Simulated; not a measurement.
**Angle-resolved view of monolayer Bi2Se3**

Aim: the bands that angle-resolved photoemission would see on monolayer Bi2Se3, and the vacuum level.

Program: an electronic-structure code. Level of theory: DFT, PBEsol, plane-wave PAW, default files, scalar-relativistic, in the first sound run; inputs show where later runs differ. Results are calculated unless marked as measured.

Most raw output is cut from this account.

### 1. The starting structure

The structure is trigonal, space group R-3m (No. 166). Conventional cell: a = 4.143 Å, b = 4.143 Å, c = 28.636 Å, α = 90.00°, β = 90.00°, γ = 120.00°. Nearest to Bi lie 6 Se at 2.85 to 3.07 Å. Nearest to Se lie 3 Bi at 2.85 Å. Nearest to Se lie 6 Bi at 3.07 Å. Farther neighbours and most contacts between anions are not listed.

### 2. The crystal that the slab is cut from

The crystal itself, as given and without relaxation, is the reference for what the surface changes.

File input.yaml:

```yaml
crystal:
  lattice:
    - [2.0715, 1.1959810826, 9.5453333333]
    - [-2.0715, 1.1959810826, 9.5453333333]
    - [0.0, -2.3919621653, 9.5453333333]
  atoms:
    - { symbol: Bi, position: [0.5992, 0.5992, 0.5992] }
    - { symbol: Bi, position: [0.4008, 0.4008, 0.4008] }
    - { symbol: Se, position: [0.7883, 0.7883, 0.7883] }
    - { symbol: Se, position: [0.2117, 0.2117, 0.2117] }
    - { symbol: Se, position: [0.0, 0.0, 0.0] }
kpoints:
  mp_grid: { grid: [8, 8, 8] }
scf:
  occupations: { method: fermi_dirac, width: 0.02 }
  n_extra_bands: 12
hamiltonian:
  xc: pbesol
  pseudopotentials: { kind: paw }
output:
  forces: true
  stress: true
  efg: { contact_densities: true }
  dos:
    projected: true
    de: 0.05
    e_range: [-30, 12]
    nscf_kmesh: { grid: [12, 12, 12] }
```

Run with:

```bash
$ dft run input.yaml --threads 4 --pin off --max-ram 10240MiB --backend cpu --events-out ev --progress --plain --runs-dir out
```

It took 18 s on 4 threads of Intel Xeon Platinum 8488C (Sapphire Rapids), shared host; peak memory 0.96 GiB; 66 s of CPU time.

Numbers from this step:

```
free energy                                    : -40758.5117 eV
Fermi energy                                   : 9.002 eV
symmetry operations                            : 12
pressure                                       : -0.3180 GPa
gap on the k-mesh                              : 0.1373 eV
zero of energy                                 : valence-band maximum
share of occupied states in no projected shell : 0.0037 of the occupied states in the window
```

Recipe: projected DOS times atomic cross section and asymmetry factor (linear light, 54.7° from the polarisation), occupied states only, Fermi edge at 300 K, a Lorentzian width of 0.05 eV growing by 0.08 eV per eV of binding energy, and a resolution of 0.45 eV. Curves are cut 10 eV under the photon energy, above any shell that the free atom's threshold puts out of reach, or at the lower edge of the window: 11.2 eV at 21.2 eV, 24.6 eV at 60 eV, 24.6 eV at 100 eV, 24.6 eV at 1486.7 eV and 24.6 eV at 5950 eV. Matrix elements of the solid and inelastic losses aren't modelled, nor non-dipole terms, which matter above 3 keV.

Share of each shell in the spectrum's area (%), by photon energy:

| shell | 21.2 eV | 60 eV | 100 eV | 1486.7 eV | 5950 eV |
| --- | --- | --- | --- | --- | --- |
| Bi 6s | 3.9 | 0.1 | 0.7 | 2.2 | 4.7 |
| Bi 6p | 17.5 | 0.5 | 1.0 | 1.8 | 3.5 |
| Bi 5d | 0.0 | 97.7 | 90.2 | 80.2 | 77.6 |
| Se 4s | 0.0 | 0.8 | 4.1 | 6.2 | 8.4 |
| Se 4p | 78.6 | 0.9 | 4.0 | 9.5 | 5.7 |

### 3. Relaxation

System of this step: Bi2Se3. The cell holds 5 atoms: 3 Se and 2 Bi. Cell: a = 4.143 Å, b = 4.143 Å, c = 21.966 Å, α = 90.0°, β = 90.0°, γ = 120.0°. It derives from Bi2Se3. How the cell was made: sheets cut from a layered crystal; 1 sheet. Regions: L1, 1 atom (1 Se); L2, 1 atom (1 Bi); L3, 1 atom (1 Se); rest, 2 atoms (1 Bi and 1 Se). Vacuum lies along c.

The cut or typed positions aren't at rest, and spectra shift with geometry, so the relaxation comes first. A dispersion term is on.

File input.yaml:

```yaml
crystal:
  lattice:
    - [4.143, 0.0, 0.0]
    - [-2.0715, 3.587943248, 0.0]
    - [0.0, 0.0, 21.9661842666]
  atoms:
    - { symbol: Se, position: [0.333333333, 0.666666667, 0.658566098] }
    - { symbol: Bi, position: [0.0, 0.0, 0.587952256] }
    - { symbol: Se, position: [0.666666667, 0.333333333, 0.5] }
    - { symbol: Bi, position: [0.333333333, 0.666666667, 0.412047744] }
    - { symbol: Se, position: [0.0, 0.0, 0.341433902] }
kpoints:
  mp_grid: { grid: [6, 6, 1] }
scf:
  occupations: { method: fermi_dirac, width: 0.02 }
  n_extra_bands: 8
hamiltonian:
  xc: pbesol
  pseudopotentials: { kind: paw }
  dispersion: d3bj
output:
  forces: true
  write_potential: true
  volumetric_format: []
relax:
  f_tol: 0.03
  max_steps: 45
```

Elapsed: 4.3 s, on 4 threads; peak memory 0.8 GiB.

Relaxation path:

| step | energy less that of the first step (eV) | largest force component (eV/Å) |
| --- | --- | --- |
| 1 | 0.0000 | 0.1622 |
| 2 | 0.0231 | 0.2523 |
| 3 | -0.0151 | 0.0180 |

Relaxation step 2 was tried and not accepted.

The run keeps the 12 symmetry operations that it works with, so distortions that break them were not tested.

The atoms that moved most (Å):

| atom | dx | dy | dz | length |
| --- | --- | --- | --- | --- |
| Se1 | 0.000 | 0.000 | -0.060 | 0.060 |
| Se5 | 0.000 | 0.000 | 0.060 | 0.060 |
| Bi2 | 0.000 | 0.000 | -0.050 | 0.050 |
| Bi4 | 0.000 | 0.000 | 0.050 | 0.050 |

Final coordinates:

```xyz
5
Lattice="4.1430 0.0000 0.0000 -2.0715 3.5879 0.0000 0.0000 0.0000 21.9662" Properties=species:S:1:pos:R:3
Se    0.0000    2.3920   14.4061
Bi    0.0000    0.0000   12.8655
Se    2.0715    1.1960   10.9831
Bi    0.0000    2.3920    9.1006
Se    0.0000    0.0000    7.5601
```

This step gave:

- free energy: -40759.8354 eV
- Fermi energy: 0.5856 eV
- gap on the k-mesh: 0.7931 eV
- ionisation potential, upper face: 6.061 eV
- upper vacuum level less the lowest empty level (Kohn–Sham affinity): 5.268 eV
- ionisation potential, lower face: 6.061 eV

The relaxation ends 3.0 meV an atom lower, with a largest force component of 0.018 eV/Å.

### 4. Bands by layer

The main run: bands along the zone's path, the projected DOS and the planar potential.

File input.yaml:

```yaml
crystal:
  lattice:
    - [4.1430000001, 0.0, 0.0]
    - [-2.0715, 3.5879432479, 0.0]
    - [0.0, 0.0, 21.9661842666]
  atoms:
    - { symbol: Se, position: [0.3333333333, 0.6666666667, 0.6558307242] }
    - { symbol: Bi, position: [0.0, 0.0, 0.5856976475] }
    - { symbol: Se, position: [0.6666666667, 0.3333333333, 0.5] }
    - { symbol: Bi, position: [0.3333333333, 0.6666666667, 0.4143023525] }
    - { symbol: Se, position: [0.0, 0.0, 0.3441692758] }
kpoints:
  mp_grid: { grid: [6, 6, 1] }
scf:
  occupations: { method: fermi_dirac, width: 0.02 }
  n_extra_bands: 10
hamiltonian:
  xc: pbesol
  pseudopotentials: { kind: paw }
output:
  forces: true
  write_potential: true
  volumetric_format: []
  efg: { contact_densities: true }
  dos:
    projected: true
    de: 0.05
    e_range: [-30, 12]
    method: { smearing: { sigma: 0.12, scheme: gaussian } }
  eigenstates:
    kpoints:
      - [0.33333333, 0.33333333, 0.0]
      - [0.31666667, 0.31666667, 0.0]
      - [0.3, 0.3, 0.0]
      - [0.28333333, 0.28333333, 0.0]
      - [0.26666667, 0.26666667, 0.0]
      - [0.25, 0.25, 0.0]
      # [... 40 more points ...]
      - [0.36666667, 0.26666667, 0.0]
      - [0.35, 0.3, 0.0]
    e_range: [-8.0, 6.0]
    unfold:
      supercell_matrix: [[1, 0, 0], [0, 1, 0], [0, 0, 1]]
      layers:
        axis: 3
        edges: [0.162071, 0.444174, 0.444274, 0.555726, 0.555826, 0.837928]
```

The job ended after 8.7 s (4 threads; peak memory 0.97 GiB; 31 s of CPU time).

This step gave:

| Property | Result |
| --- | --- |
| free energy | -40758.4055 eV |
| share of occupied states in no projected shell | 0.004 of the occupied states in the window |
| ionisation potential, upper face | 5.987 eV |
| ionisation potential, lower face | 5.987 eV |
| gap on the path | 0.7190 eV |

A(k,E), total over k along the path and E. Zero: valence-band maximum.

Ten even steps from '_' (0.0 eV⁻¹) to '@' (6.8 eV⁻¹), each cell a mean:
```
++++========..______________________::==----------::::::==++
____..::....--==..______________..----::::......::==--::..__
________..::....==--::..____::==--::::::::::::::..____....__
======----::--::..--==++==++==..::----==========--::::::--==
::::::--====------::::..::..::====--..__________..--==--::::
____________::::--------====--..................::..________
__________________..::..____::::......______________________
______________________..::::________________________________
______________..::....______..........______________________
============----::--============--....::::::::::::::::======
__..::::::::::::--==++##@@%%++----++++========++====--::..__
....____..::::--====**########++------::::::......______....
--::::::..::==++======..__..--++**==::::::------------------
..::::--++++--..--::__________....--======--::........::::..
::::----::__..--..______________......::::--++++++++--::::::
==--....::==--____________________..::____________..--======
----==--::____________________________::....__________::::::
__________________________________________..::::::....______
____________________________________________________________
____________________________________________________________
____________________________________________________________
____________________________________________________________
```
Columns: k along the path (Å⁻¹) from 0 to 2.39; rows upwards: E (eV) from -7.29 to 5.01.

A(k,E), top over k along the path and E. Zero: valence-band maximum.

Values in eV⁻¹, 12 rows by 16 columns, each cell a mean:
```
0.75 0.76 0.63 0.59 0.23 0.05 0.04 0.04 0.11 0.45 0.76 0.63 0.62 0.80 0.66 0.71
0.70 0.50 0.56 0.57 0.80 0.92 0.75 0.76 0.68 0.64 0.69 0.72 0.69 0.46 0.43 0.68
0.48 0.70 0.87 0.87 0.80 0.60 0.87 0.77 0.97 0.71 0.44 0.40 0.42 0.68 0.74 0.50
0.03 0.03 0.04 0.09 0.31 0.56 0.29 0.47 0.37 0.36 0.35 0.34 0.35 0.13 0.04 0.03
0.09 0.09 0.10 0.26 0.44 0.42 0.29 0.31 0.35 0.34 0.17 0.06 0.05 0.07 0.10 0.09
0.65 0.79 0.84 0.72 0.71 1.14 1.94 1.48 0.90 0.82 0.79 0.88 0.89 0.84 0.78 0.65
0.56 0.47 0.45 0.74 1.20 1.27 0.96 1.22 1.34 0.88 0.83 0.80 0.76 0.62 0.44 0.54
0.71 0.90 1.02 0.79 0.58 0.23 0.04 0.09 0.40 0.73 0.87 0.80 0.87 0.80 0.81 0.74
0.69 0.60 0.55 0.48 0.08 0.02 0.01 0.01 0.04 0.26 0.25 0.24 0.21 0.40 0.59 0.69
0.30 0.15 0.05 0.02 0.01 0.01 0.01 0.01 0.01 0.02 0.11 0.25 0.26 0.26 0.27 0.30
0.01 0.01 0.01 0.01 0.01 0.00 0.00 0.00 0.01 0.01 0.01 0.01 0.01 0.01 0.01 0.01
0.01 0.01 0.01 0.00 0.00 0.00 0.00 0.00 0.00 0.00 0.00 0.01 0.01 0.01 0.01 0.01
```
Columns: k along the path (Å⁻¹) from 0 to 2.39; rows upwards: E (eV) from -7.29 to 5.01.

A(k,E), middle over k along the path and E. Zero: valence-band maximum.

Values in eV⁻¹, 12 rows by 16 columns, each cell a mean:
```
0.85 0.84 0.66 0.60 0.22 0.03 0.02 0.02 0.10 0.42 0.80 0.67 0.67 0.80 0.61 0.80
0.34 0.26 0.42 0.39 0.59 0.64 0.38 0.47 0.51 0.57 0.53 0.53 0.50 0.31 0.26 0.33
0.16 0.27 0.37 0.45 0.47 0.35 0.66 0.51 0.61 0.34 0.21 0.19 0.20 0.32 0.29 0.17
0.02 0.02 0.02 0.05 0.22 0.50 0.25 0.43 0.28 0.22 0.18 0.17 0.16 0.07 0.02 0.02
0.09 0.09 0.10 0.22 0.33 0.24 0.28 0.20 0.24 0.24 0.12 0.04 0.04 0.06 0.10 0.09
0.70 0.84 0.83 0.67 0.64 0.83 1.02 0.90 0.73 0.78 0.79 0.87 0.89 0.85 0.81 0.70
0.33 0.19 0.21 0.56 0.77 1.15 1.32 1.34 1.06 0.45 0.30 0.28 0.26 0.26 0.21 0.33
0.20 0.44 0.63 0.44 0.71 0.26 0.04 0.10 0.43 0.72 0.85 0.78 0.82 0.56 0.34 0.21
0.99 0.86 0.73 0.62 0.08 0.02 0.01 0.01 0.04 0.31 0.30 0.18 0.14 0.40 0.74 0.97
0.25 0.16 0.06 0.02 0.01 0.01 0.01 0.01 0.01 0.02 0.15 0.38 0.41 0.40 0.36 0.27
0.01 0.01 0.01 0.01 0.01 0.00 0.00 0.00 0.00 0.01 0.01 0.01 0.02 0.02 0.01 0.01
0.01 0.01 0.00 0.00 0.00 0.00 0.00 0.00 0.00 0.00 0.00 0.01 0.01 0.01 0.01 0.01
```
Columns: k along the path (Å⁻¹) from 0 to 2.39; rows upwards: E (eV) from -7.29 to 5.01.

Peaks of A(k,E) at the labelled points: for each region the eleven nearest the zero at most, each over 6 % of that point's highest, and the highest may be left out; weight and spread sum the levels within three half widths or 0.3 eV, so near peaks share levels. Peaks of the spectral function, the first 40 of 89 rows:

| point | weight on | E (eV) | A (1/eV) | weight near the peak | rms spread of levels (eV) |
| --- | --- | --- | --- | --- | --- |
| K | total | -4.35 | 4.192 | 1 | 0 |
| K | total | -3.81 | 8.085 | 2 | 0 |
| K | total | -3.23 | 4.199 | 1 | 0 |
| K | total | -2.21 | 8.035 | 2 | 0 |
| K | total | -1.23 | 4.107 | 1 | 0 |
| K | total | -0.27 | 7.994 | 2 | 0 |
| K | total | 2.53 | 4.058 | 1 | 0 |
| K | total | 3.25 | 8.037 | 2 | 0 |
| K | total | 4.63 | 4.521 | 1 | 0 |
| K | total | 4.93 | 8.18 | 3 | 0.145 |
| K | top | -4.35 | 1.506 | 0.364 | 0 |
| K | top | -3.81 | 1.91 | 0.464 | 0 |
| K | top | -3.23 | 1.966 | 0.478 | 0 |
| K | top | -2.21 | 3.527 | 0.88 | 0 |
| K | top | -1.23 | 1.288 | 0.311 | 0 |
| K | top | -0.27 | 2.598 | 0.65 | 0 |
| K | top | 2.53 | 1.763 | 0.436 | 0 |
| K | top | 3.25 | 3.246 | 0.808 | 0 |
| K | top | 4.63 | 1.61 | 0.365 | 0 |
| K | top | 4.93 | 2.346 | 0.933 | 0.15 |
| K | middle | -4.35 | 1.177 | 0.271 | 0 |
| K | middle | -3.81 | 4.261 | 1.071 | 0 |
| K | middle | -3.23 | 0.267 | 0.044 | 0 |
| K | middle | -2.21 | 0.979 | 0.239 | 0 |
| K | middle | -1.23 | 1.529 | 0.377 | 0 |
| K | middle | -0.27 | 2.795 | 0.7 | 0 |
| K | middle | 2.53 | 0.529 | 0.127 | 0 |
| K | middle | 3.25 | 1.54 | 0.382 | 0 |
| K | middle | 4.63 | 1.298 | 0.27 | 0 |
| K | middle | 4.93 | 3.483 | 1.133 | 0.131 |
| Γ | total | -1.57 | 5.139 | 3 | 0.109 |
| Γ | total | -1.35 | 9.034 | 3 | 0.109 |
| Γ | total | -1.03 | 9.145 | 2 | 0 |
| Γ | total | -0.67 | 12.4 | 4 | 0.127 |
| Γ | total | -0.37 | 5.012 | 2 | 0.137 |
| Γ | total | 0.79 | 4.109 | 1 | 0 |
| Γ | total | 2.13 | 8.044 | 2 | 0 |
| Γ | total | 2.63 | 4.292 | 1 | 0 |
| Γ | total | 3.25 | 8.065 | 2 | 0 |
| Γ | top | -1.57 | 1.354 | 0.734 | 0.111 |

The DOS has structure finer than the step of the table below, so its rows give means over 2 eV, whole bins alone (the curve runs from -24.3 to 6.29 eV). Peaks (eV: height): total -22.4: 85.1; Se 4p -1.9: 5.20, -0.9: 5.59, -0.6: 6.18, -0.2: 6.02; Se 4s -12.9: 1.60, -12.3: 2.78, -11.7: 6.00, -9.1: 1.01; Bi 6p -1.9: 2.26, 2.6: 4.72, 3.2: 3.19, 4.6: 2.83; Bi 6s -13.0: 0.818, -10.0: 2.17, -9.7: 2.81, -9.1: 1.74.

The DOS by E, zero at the valence-band maximum; means over each step; values in states/eV/cell:

| E (eV) | total | Se 4p | Se 4s | Bi 6p | Bi 6s | Bi 5d |
| --- | --- | --- | --- | --- | --- | --- |
| -22 | 10.0 | 0.00995 | 0.00590 | 8.3e-4 | 5.7e-5 | 9.98 |
| -20 | 0 | 0 | 0 | 0 | 0 | 0 |
| -18 | 0 | 0 | 0 | 0 | 0 | 0 |
| -16 | 0 | 0 | 0 | 0 | 0 | 0 |
| -14 | 0.422 | 0.0159 | 0.235 | 0.0312 | 0.139 | 9.1e-5 |
| -12 | 2.58 | 0.0460 | 1.96 | 0.257 | 0.310 | 0.00568 |
| -10 | 1.65 | 0.169 | 0.358 | 0.0256 | 1.10 | 8.5e-4 |
| -8 | 0.348 | 0.0265 | 0.127 | 0.00441 | 0.189 | 0 |
| -6 | 3.3e-4 | 1.7e-4 | 8.9e-6 | 1.5e-4 | 0 | 0 |
| -4 | 2.15 | 1.22 | 0.0436 | 0.864 | 0.0142 | 0.00125 |
| -2 | 4.03 | 2.74 | 0.0884 | 1.12 | 0.0433 | 0.00375 |
| 0 | 2.84 | 2.51 | 0.0130 | 0.0974 | 0.175 | 0.00406 |
| 2 | 2.32 | 0.718 | 0.113 | 1.39 | 0.0118 | 8.3e-4 |
| 4 | 3.38 | 1.18 | 0.0405 | 1.73 | 0.0137 | 2.5e-4 |

Simulated valence spectra by photon energy, shown to 13 eV, since a deeper line would dwarf them at some energies; the 100 % can be that line's tail at the edge; this run's widths, added to any smearing of the DOS itself: Gaussian 0.35 eV, Lorentzian 0.2 eV plus 0.05 an eV of depth. Table of intensity by binding energy, zero at the valence-band maximum; values in % of the maximum within 13 eV:

| binding energy (eV) | 21.2 eV | 60 eV | 1253.6 eV | 1486.7 eV | 5414.7 eV |
| --- | --- | --- | --- | --- | --- |
| -1 | 3.31 | 5.14 | 4.20 | 4.34 | 2.71 |
| 0 | 64.6 | 25.6 | 67.2 | 67.6 | 36.8 |
| 1 | 88.4 | 36.8 | 87.2 | 87.3 | 41.9 |
| 2 | 91.6 | 52.3 | 86.8 | 88.7 | 57.4 |
| 3 | 69.3 | 43.7 | 65.9 | 68.0 | 48.2 |
| 4 | 28.6 | 22.4 | 28.1 | 29.2 | 21.8 |
| 5 | 8.30 | 12.0 | 9.80 | 10.3 | 8.12 |
| 6 | 1.93 | 9.49 | 4.57 | 4.94 | 4.31 |
| 7 | 1.26 | 10.9 | 5.39 | 5.87 | 5.70 |
| 8 | 2.23 | 17.1 | 14.0 | 15.3 | 16.9 |
| 9 | 5.99 | 30.3 | 34.2 | 37.1 | 43.3 |
| 10 | 8.04 | 33.3 | 40.9 | 44.6 | 53.6 |
| 11 | - | 39.0 | 30.4 | 32.9 | 34.5 |
| 12 | - | 98.2 | 88.6 | 95.1 | 98.6 |

Maxima picked by a test of local sharpness, so broad peaks and shoulders can be missing; peaks within 0.45 eV of a curve's cut are left out. Valence peaks, by row:

| photon energy (eV) | binding energy (eV) | height (% of the maximum within 13 eV) | main shell | its share (%) |
| --- | --- | --- | --- | --- |
| 21.2 | 9.735 | 8.656 | Se 4p | 48.59 |
| 21.2 | 4.285 | 28.39 | Se 4p | 65.71 |
| 21.2 | 2.985 | 69.48 | Se 4p | 71.6 |
| 21.2 | 2.035 | 91.8 | Se 4p | 77.53 |
| 21.2 | 0.7354 | 100 | Se 4p | 96.78 |
| 60 | 22.39 | 4385 | Bi 5d | 99.99 |
| 60 | 11.89 | 100 | Se 4s | 73.52 |
| 60 | 9.585 | 35.44 | Se 4s | 53.37 |
| 60 | 4.335 | 22.89 | Bi 6p | 43.85 |
| 60 | 2.985 | 43.83 | Bi 6p | 46.11 |
| 60 | 2.035 | 52.69 | Bi 6p | 40.1 |
| 60 | 0.7854 | 38.69 | Se 4p | 67.12 |
| 1254 | 22.39 | 861.8 | Bi 5d | 99.92 |
| 1254 | 11.89 | 90.12 | Se 4s | 85.69 |
| 1254 | 9.685 | 44.75 | Bi 6s | 43.87 |
| 1254 | 4.285 | 27.9 | Se 4p | 66.42 |
| 1254 | 2.985 | 66.13 | Se 4p | 72.56 |
| 1254 | 2.035 | 87.02 | Se 4p | 77.75 |
| 1254 | 0.7354 | 100 | Se 4p | 93.58 |
| 1254 | 0.2854 | 92.9 | Se 4p | 88.91 |
| 1487 | 22.39 | 977.7 | Bi 5d | 99.92 |
| 1487 | 11.89 | 96.75 | Se 4s | 85.03 |
| 1487 | 9.685 | 48.68 | Bi 6s | 45.25 |
| 1487 | 4.285 | 29.09 | Se 4p | 63.25 |
| 1487 | 2.985 | 68.24 | Se 4p | 69.68 |
| 1487 | 2.035 | 89.02 | Se 4p | 75.23 |
| 1487 | 0.7354 | 100 | Se 4p | 92.74 |
| 1487 | 0.2854 | 93.43 | Se 4p | 87.58 |
| 5415 | 22.39 | 768.5 | Bi 5d | 99.92 |
| 5415 | 11.89 | 100 | Se 4s | 82.31 |
| 5415 | 9.685 | 58.5 | Bi 6s | 59.3 |
| 5415 | 4.335 | 22.13 | Bi 6p | 50.51 |
| 5415 | 2.985 | 48.28 | Bi 6p | 46.61 |
| 5415 | 2.035 | 57.77 | Se 4p | 46.89 |
| 5415 | 0.2354 | 49.97 | Se 4p | 65.91 |

From the valence-band maximum. Planar mean, electrostatic potential against z:

| z (Å) | planar mean, electrostatic potential (eV) |
| --- | --- |
| 0 | 5.99 |
| 1 | 5.99 |
| 2 | 5.99 |
| 3 | 5.99 |
| 4 | 5.99 |
| 5 | 5.97 |
| 6 | 5.65 |
| 7 | 0.658 |
| 8 | -2.69 |
| 9 | -11.6 |
| 10 | -1.14 |
| 11 | -1.07 |
| 12 | -1.28 |
| 13 | -11.5 |
| 14 | -2.55 |
| 15 | 0.881 |
| 16 | 5.68 |
| 17 | 5.97 |
| 18 | 5.99 |
| 19 | 5.99 |
| 20 | 5.99 |
| 21 | 5.99 |

[end of part 1 of 2]

[Logs are printed without paths, hosts, clocks, repeated set-up lines and the standing remarks that a program may print on its own settings, such as how far it seeks lower states.]

[Hosts, paths, dates, database ids (printed as entryN), source tags and the programs' standing remarks are cut or masked in the printed files.]

[Maps of the electrostatic potential energy from the program leave out the sawtooth potential of an applied field or a dipole correction, so their vacuum need not be flat; work functions include it.]
